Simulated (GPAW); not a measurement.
**Cost against accuracy in the optics of RuPbO3**

Aim: to see which settings the spectrum of RuPbO3 depends on, and what each costs.

Program: GPAW 26.7.0. Level of theory: DFT, RPBE, plane-wave PAW (GPAW data sets), scalar-relativistic, RPA, optical limit. Results are calculated unless marked as measured.

### Step 1. The starting structure

It takes space group Pm-3m (No. 221, cubic). The conventional cell has a = 4.000 Å, b = 4.000 Å, c = 4.000 Å, α = 90.00°, β = 90.00°, γ = 90.00°. Nearest to Pb lie 12 O at 2.83 Å. Nearest to Ru lie 6 O at 2.00 Å. O has 2 Ru at 2.00 Å nearest. Farther neighbours and most contacts between anions are not listed.

Coordinates:

```cif
data_structure
_symmetry_space_group_name_H-M 'Pm-3m'
_symmetry_Int_Tables_number 221
_cell_length_a 4.0001
_cell_length_b 4.0001
_cell_length_c 4.0001
_cell_angle_alpha 90.000
_cell_angle_beta 90.000
_cell_angle_gamma 90.000
_cell_volume 64.01
loop_
_atom_site_label
_atom_site_type_symbol
_atom_site_symmetry_multiplicity
_atom_site_Wyckoff_symbol
_atom_site_fract_x
_atom_site_fract_y
_atom_site_fract_z
_atom_site_occupancy
Pb1 Pb 1 b 0.50000 0.50000 0.50000 1
Ru1 Ru 1 a 0.00000 0.00000 0.00000 1
O1 O 3 d 0.50000 0.00000 0.00000 1
```

### Step 2. Ground state

The self-consistent density comes first; it also tells whether there is a gap, which decides the occupations and the need for a Drude term.

This step: DFT, RPBE, plane-wave PAW (GPAW data sets), scalar-relativistic, ground state (GPAW 26.7.0).

gs.py

```python
from ase import Atoms
from ase.dft.bandgap import bandgap
from gpaw import GPAW, PW, FermiDirac

atoms = Atoms(['Pb', 'Ru', 'O', 'O', 'O'],
              cell=[[4.000143000000, 0.000000000000, 0.000000000000],
                    [0.000000000000, 4.000143000000, 0.000000000000],
                    [0.000000000000, 0.000000000000, 4.000143000000]],
              scaled_positions=[[0.500000000000, 0.500000000000, 0.500000000000],
                                [0.000000000000, 0.000000000000, 0.000000000000],
                                [0.500000000000, 0.000000000000, 0.000000000000],
                                [0.000000000000, 0.500000000000, 0.000000000000],
                                [0.000000000000, 0.000000000000, 0.500000000000]],
              pbc=[True, True, True])
atoms.calc = GPAW(mode=PW(450), xc='RPBE', kpts={'size': (6, 6, 6), 'gamma': True},
                  occupations=FermiDirac(0.05), maxiter=150, txt='gs.txt')
print('energy (eV)', atoms.get_potential_energy())
print('Fermi level (eV)', atoms.calc.get_fermi_level())
print('valence electrons', atoms.calc.get_number_of_electrons())
print('gap (eV)', bandgap(atoms.calc, output=None)[0])
print('direct gap (eV)', bandgap(atoms.calc, direct=True, output=None)[0])
atoms.calc.write('gs.gpw')
```

On the command line:

```sh
> OMP_NUM_THREADS=1 python gs.py
```

Numbers of over 12 decimals in the logs are rounded to 6 here.

Log:

```text
__  _  _
 | _ |_)|_||  |
 |__||  | ||/\| - 26.7.0

Versions:
  Python: 3.12.14
  ASE:    3.29.0
  Numpy:  2.5.5
  Scipy:  1.18.1
  Libxc:  7.0.0

Input parameters:
  mode=PW(ecut=450.000000),
  kpts=MonkhorstPack(size=(6, 6, 6), gamma=True),
  maxiter=150,
  occupations=Occupations(name='fermi-dirac', width=0.05, fixmagmom=False),
  xc=XC(name='RPBE')

Diagonalizing LCAO Hamiltonian
Converting LCAO to pw mode
[...]
| band index |      eig [eV] | occ [0-2] |
|          0 |       -65.389 |     2.000 |
|        ... |               |           |
|         17 |         5.662 |     2.000 |
|         18 |         5.662 |     2.000 |
[...]
|         31 |        17.736 |     0.000 |
|         32 |        25.736 |     0.000 |

No gap
No difference between direct/indirect transitions

--- standard output ---
energy (eV) -28.310230
Fermi level (eV) 8.597072
valence electrons 48.0
gap (eV) 0.0
direct gap (eV) 0.0
[key lines of the parts left out:]
Converged in 10 steps
Free energy:     -28.332319
dipole moment: (-36.621260, -36.621260, -36.621260)  # |e|*Ang
```

It took 15 s on 1 thread of Arm Neoverse V2, shared host; peak memory 0.16 GiB.

This run has no spin polarisation, although Ru can carry a moment.

Read-outs, printed or worked out from the files:

```
energy       : -28.31 eV
Fermi energy : 8.597 eV
electrons    : 48
```

There are states at the Fermi level within the smearing, so the occupations stay smeared and the carriers get a Drude term.

### Step 3. Bands for the response

The response needs many more empty bands than the density does.

This step: DFT, RPBE, plane-wave PAW (GPAW data sets), scalar-relativistic, bands at fixed density (GPAW 26.7.0).

nscf.py

```python
from ase.dft.bandgap import bandgap
from gpaw import GPAW, FermiDirac

calc = GPAW('gs.gpw').fixed_density(kpts={'size': (8, 8, 8), 'gamma': True}, nbands=53, convergence={'bands': 47},
                                    occupations=FermiDirac(0.05), txt='nscf.txt')
print('gap (eV)', bandgap(calc, output=None)[0])
print('direct gap (eV)', bandgap(calc, direct=True, output=None)[0])
print('top band over the Fermi level (eV)', min(calc.get_eigenvalues(kpt=k)[46] for k in range(len(calc.get_ibz_k_points()))) - calc.get_fermi_level())
calc.write('full.gpw', mode='all')
```

On the command line:

```sh
> OMP_NUM_THREADS=1 python nscf.py
```

Log:

```text
Diagonalizing LCAO Hamiltonian
Converting LCAO to pw mode
convergence criteria:
- Maximum integral of absolute [eigenst]ate change: 4e-08 eV^2 / valence electron
maximum number of iterations: 150

SCF iterations
|iter     |      energy | eigst |  dens |
|iter:   1||             | +2.85 |       |
|iter:   2||             | +1.69 |       |
|iter:   3||             | +0.71 |       |
[...]
|iter:  10||             | -6.02 |       |
|iter:  11||             | -6.84 |       |
|iter:  12||             | -7.57c|       |
SCF steps: 12
  __  _  _
 | _ |_)|_||  |
 |__||  | ||/\| - 26.7.0

Versions:
  Python: 3.12.14
  ASE:    3.29.0
  Numpy:  2.5.5
  Scipy:  1.18.1
  Libxc:  7.0.0

Input parameters:
  mode=PW(ecut=450.000000),
  convergence={'bands': 47},
  gpts=array([20, 20, 20]),
  kpts=MonkhorstPack(size=(8, 8, 8), gamma=True),
  maxiter=150,
  nbands=53,
  occupations=Occupations(name='fermi-dirac', width=0.05, fixmagmom=False),
  parallel={},
  xc=XC(name='RPBE')

--- standard output ---
gap (eV) 0.0
direct gap (eV) 0.0
top band over the Fermi level (eV) 21.826779
```

It took 38 s on 1 thread; peak memory 0.21 GiB.

### Step 4. Dielectric function, RPA

Local fields let the induced charge screen the field inside the cell, which as a rule lowers ε, most along directions where the density is uneven.

This step: DFT, RPBE, plane-wave PAW (GPAW data sets), scalar-relativistic, RPA, optical limit (GPAW 26.7.0).

df.py

```python
from gpaw.response.df import DielectricFunction

df = DielectricFunction('full.gpw', frequencies={'type': 'nonlinear', 'domega0': 0.03, 'omega2': 8},
                        ecut=80,
                        eta=0.1,
                        nbands=47,
                        rate=0.1,
                        txt='df.txt')
for direction in ['x']:
    df.get_dielectric_function(xc='RPA', direction=direction, filename=f'df_{direction}.csv')
```

On the command line:

```sh
> OMP_NUM_THREADS=1 python df.py
```

Log:

```text
Using integrator: PointIntegrator
NonLinearFrequencyDescriptor(from 0.000 to 100.485 eV, 541 points)
Nonperiodic BCs:  [False False False]
Using integrator: PointIntegrator
NonLinearFrequencyDescriptor(from 0.000 to 100.485 eV, 541 points)
Nonperiodic BCs:  [False False False]
Using integrator: PointIntegrator

Calculating chi0 body with:
    Ground state adapter containing:
    Number of spins: 1
    Number of kpoints: 512
    Number of irreducible kpoints: 35
    Number of completely occupied states: 22
    Number of partially occupied states: 27

[...]
Integral kind: spectral function wings

Calculating drude chi0 with:
    Number of frequency points:541
    Plasma frequency decay rate: 0.1 eV

    Ground state adapter containing:
    Number of spins: 1
    Number of kpoints: 512
    Number of irreducible kpoints: 35
    Number of completely occupied states: 22
    Number of partially occupied states: 27

Symmetries of q_c:
    Direct symmetries (Uq -> q): 48
    Indirect symmetries (TUq -> q): 0
In total 48 allowed symmetries.

35 groups of equivalent kpoints. 93.1640625% reduction.

Integral kind: intraband
Plasma frequency:
[[3.23+0.j 0.  +0.j 0.  +0.j]
 [0.  +0.j 3.23+0.j 0.  +0.j]
 [0.  +0.j 0.  +0.j 3.23+0.j]]
```

Run time: 11 s. Hardware: 1 thread; peak memory 0.49 GiB.

The Im ε, E ∥ x has structure finer than the step of the table below, so its rows give means over 0.5 eV, whole bins alone (the curve runs from 0.305 to 21.8 eV). Peaks (eV: height): 2.17: 6.00, 2.70: 6.80, 3.72: 9.77, 4.75: 9.38, 5.08: 9.23, 6.71: 6.79, 14.04: 3.37.

Sum at mesh points, not converged in k. The Im ε, E ∥ x by photon energy; means over each step:

photon energy (eV), Im ε, E ∥ x and a bar from the least value:
```
      1.0        4.7 ###############
      1.5        2.5 ######
      2.0        4.4 ##############
      2.5        5.4 ##################
      3.0        4.8 ###############
      3.5        7.4 #########################
      4.0        6.2 #####################
      4.5        6.6 ######################
      5.0        8.6 ##############################
      5.5        7.2 ########################
      6.0        6.5 ######################
      6.5        6.3 #####################
      7.0        5.3 #################
      7.5        4.9 ################
      8.0        4.1 ############
      8.5        3.3 #########
      9.0        2.5 ######
      9.5        1.8 ####
     10.0        1.3 ##
     10.5        1.2 #
     11.0        0.9 
     11.5        1.0 
     12.0        0.9 
     12.5        1.5 ##
     13.0        1.9 ####
     13.5        2.1 #####
     14.0        2.7 #######
     14.5        1.6 ###
     15.0        1.3 ##
     15.5        1.2 #
     16.0        1.1 #
     16.5        1.0 
     17.0        1.0 #
     17.5        1.1 #
     18.0        1.1 #
     18.5        1.0 
     19.0        1.0 
     19.5        1.0 #
     20.0        1.4 ##
     20.5        1.4 ##
     21.0        1.6 ###
     21.5        1.5 ##
```

### Step 5. Carrier damping, 0.4 eV

The Drude term's damping is changed.

Changes to df.py since step 4:

```diff
@@ -6,3 +6,3 @@
                         nbands=47,
-                        rate=0.1,
+                        rate=0.4,
                         txt='df.txt')
```

On the command line:

```sh
> OMP_NUM_THREADS=1 python df.py
```

Log:

```text
Using integrator: PointIntegrator
NonLinearFrequencyDescriptor(from 0.000 to 100.485 eV, 541 points)
Nonperiodic BCs:  [False False False]
Using integrator: PointIntegrator
NonLinearFrequencyDescriptor(from 0.000 to 100.485 eV, 541 points)
Nonperiodic BCs:  [False False False]
Using integrator: PointIntegrator

Calculating chi0 body with:
    Ground state adapter containing:
    Number of spins: 1
    Number of kpoints: 512
    Number of irreducible kpoints: 35
    Number of completely occupied states: 22
    Number of partially occupied states: 27

[...]
Integral kind: spectral function wings

Calculating drude chi0 with:
    Number of frequency points:541
    Plasma frequency decay rate: 0.4 eV

    Ground state adapter containing:
    Number of spins: 1
    Number of kpoints: 512
    Number of irreducible kpoints: 35
    Number of completely occupied states: 22
    Number of partially occupied states: 27

Symmetries of q_c:
    Direct symmetries (Uq -> q): 48
    Indirect symmetries (TUq -> q): 0
In total 48 allowed symmetries.

35 groups of equivalent kpoints. 93.1640625% reduction.

Integral kind: intraband
Plasma frequency:
[[3.23+0.j 0.  +0.j 0.  +0.j]
 [0.  +0.j 3.23+0.j 0.  +0.j]
 [0.  +0.j 0.  +0.j 3.23+0.j]]
```

Wall time 11 s (1 thread); peak memory 0.49 GiB.

The runs together. The Im ε by photon energy; read off at these points:

| photon energy (eV) | base run | carrier damping, 0.4 eV |
| --- | --- | --- |
| 1.0 | 4.24 | - |
| 2.0 | 3.83 | 4.53 |
| 2.7 | 6.80 | 7.10 |
| 3.0 | 4.22 | 4.44 |
| 3.7 | 9.69 | 9.81 |
| 4.0 | 5.68 | 5.77 |
| 4.7 | 9.34 | 9.40 |
| 5.0 | 8.84 | 8.89 |
| 6.0 | 6.26 | 6.28 |
| 6.2 | 6.97 | 7.00 |
| 7.0 | 5.35 | 5.36 |
| 8.0 | 4.30 | 4.31 |
| 9.0 | 2.46 | 2.47 |
| 10.0 | 1.40 | 1.40 |
| 11.0 | 0.910 | 0.914 |
| 12.0 | 0.939 | 0.943 |
| 13.0 | 1.99 | 2.00 |
| 14.0 | 3.27 | 3.27 |
| 15.0 | 1.30 | 1.30 |
| 16.0 | 1.06 | 1.06 |
| 17.0 | 1.06 | 1.06 |
| 18.0 | 1.03 | 1.03 |
| 19.0 | 0.940 | 0.941 |
| 20.0 | 1.36 | 1.36 |
| 21.0 | 1.55 | 1.55 |

The most distinct maxima of the Im ε (base run) lie at 2.70, 3.72, 4.75, 5.08 and 6.71 eV, the highest at 3.72 eV. 

### Step 6. Another setting tried

In this try the input is made faulty on purpose, to show what that does.

Changes to df.py since step 5:

```diff
@@ -6,5 +6,5 @@
                         nbands=47,
-                        rate=0.4,
+                        rate=0.1,
                         txt='df.txt')
-for direction in ['x']:
+for direction in ['w']:
     df.get_dielectric_function(xc='RPA', direction=direction, filename=f'df_{direction}.csv')
```

On the command line:

```sh
> OMP_NUM_THREADS=1 python df.py
```

Log:

```text
Using integrator: PointIntegrator
NonLinearFrequencyDescriptor(from 0.000 to 100.485 eV, 541 points)
Nonperiodic BCs:  [False False False]
Using integrator: PointIntegrator
NonLinearFrequencyDescriptor(from 0.000 to 100.485 eV, 541 points)
Nonperiodic BCs:  [False False False]
Using integrator: PointIntegrator

Calculating chi0 body with:
    Ground state adapter containing:
    Number of spins: 1
    Number of kpoints: 512
    Number of irreducible kpoints: 35
    Number of completely occupied states: 22
    Number of partially occupied states: 27

    Linear response parametrization:
    q_c: [0.0, 0.0, 0.0]
    Number of frequency points: 541
    Planewave cutoff: 80.0
    Number of bands: 47
    Number of planewaves: 93
    Broadening (eta): 0.1

Integrating chi0 body.

Symmetries of q_c:
    Direct symmetries (Uq -> q): 48
    Indirect symmetries (TUq -> q): 0
In total 48 allowed symmetries.

35 groups of equivalent kpoints. 93.1640625% reduction.

Integral kind: spectral function

Calculating chi0 optical extensions with:
    Ground state adapter containing:
    Number of spins: 1
    Number of kpoints: 512
    Number of irreducible kpoints: 35
    Number of completely occupied states: 22
    Number of partially occupied states: 27

    Linear response parametrization:
    Number of frequency points: 541
    Planewave cutoff: 80.0
    Number of bands: 47
    Number of planewaves: 93
    Broadening (eta): 0.1
Integrating chi0 head and wings.

Symmetries of q_c:
    Direct symmetries (Uq -> q): 48
    Indirect symmetries (TUq -> q): 0
In total 48 allowed symmetries.

35 groups of equivalent kpoints. 93.1640625% reduction.

Integral kind: spectral function wings

Calculating drude chi0 with:
    Number of frequency points:541
    Plasma frequency decay rate: 0.1 eV

    Ground state adapter containing:
    Number of spins: 1
    Number of kpoints: 512
    Number of irreducible kpoints: 35
    Number of completely occupied states: 22
    Number of partially occupied states: 27

Symmetries of q_c:
    Direct symmetries (Uq -> q): 48
    Indirect symmetries (TUq -> q): 0
In total 48 allowed symmetries.

35 groups of equivalent kpoints. 93.1640625% reduction.

Integral kind: intraband
Plasma frequency:
[[3.23+0.j 0.  +0.j 0.  +0.j]
 [0.  +0.j 3.23+0.j 0.  +0.j]
 [0.  +0.j 0.  +0.j 3.23+0.j]]

--- standard output ---
[traceback left out]
KeyError: 'w'
```

The job ended after 10 s (1 thread; peak memory 0.49 GiB).

The run ended with an error.

The fault put into the input: a direction that is no axis.

The cure is to go back to the base run's input.

### Step 7. Broadening, 0.3 eV

Only the lines' width or shape changes, not the transitions.

df.py

```python
from gpaw.response.df import DielectricFunction

df = DielectricFunction('full.gpw', frequencies={'type': 'nonlinear', 'domega0': 0.03, 'omega2': 8},
                        ecut=80,
                        eta=0.3,
                        nbands=47,
                        rate=0.1,
                        txt='df.txt')
for direction in ['x']:
    df.get_dielectric_function(xc='RPA', direction=direction, filename=f'df_{direction}.csv')
```

On the command line:

```sh
> OMP_NUM_THREADS=1 python df.py
```

Log:

```text
Using integrator: PointIntegrator
NonLinearFrequencyDescriptor(from 0.000 to 100.485 eV, 541 points)
Nonperiodic BCs:  [False False False]
Using integrator: PointIntegrator
NonLinearFrequencyDescriptor(from 0.000 to 100.485 eV, 541 points)
Nonperiodic BCs:  [False False False]
Using integrator: PointIntegrator

Calculating chi0 body with:
    Ground state adapter containing:
    Number of spins: 1
    Number of kpoints: 512
    Number of irreducible kpoints: 35
    Number of completely occupied states: 22
    Number of partially occupied states: 27

[...]
Integral kind: spectral function wings

Calculating drude chi0 with:
    Number of frequency points:541
    Plasma frequency decay rate: 0.1 eV

    Ground state adapter containing:
    Number of spins: 1
    Number of kpoints: 512
    Number of irreducible kpoints: 35
    Number of completely occupied states: 22
    Number of partially occupied states: 27

Symmetries of q_c:
    Direct symmetries (Uq -> q): 48
    Indirect symmetries (TUq -> q): 0
In total 48 allowed symmetries.

35 groups of equivalent kpoints. 93.1640625% reduction.

Integral kind: intraband
Plasma frequency:
[[3.23+0.j 0.  +0.j 0.  +0.j]
 [0.  +0.j 3.23+0.j 0.  +0.j]
 [0.  +0.j 0.  +0.j 3.23+0.j]]
```

Wall time 11 s (1 thread); peak memory 0.49 GiB.

[end of part 1 of 2]

[Machine, clock and banner lines and Python warnings are left out of the logs.]

[Logs are printed without paths, hosts, clocks, repeated set-up lines and the standing remarks that a program may print on its own settings, such as how far it seeks lower states.]

[Hosts, paths, dates, database ids (printed as entryN), source tags and the programs' standing remarks are cut or masked in the printed files.]
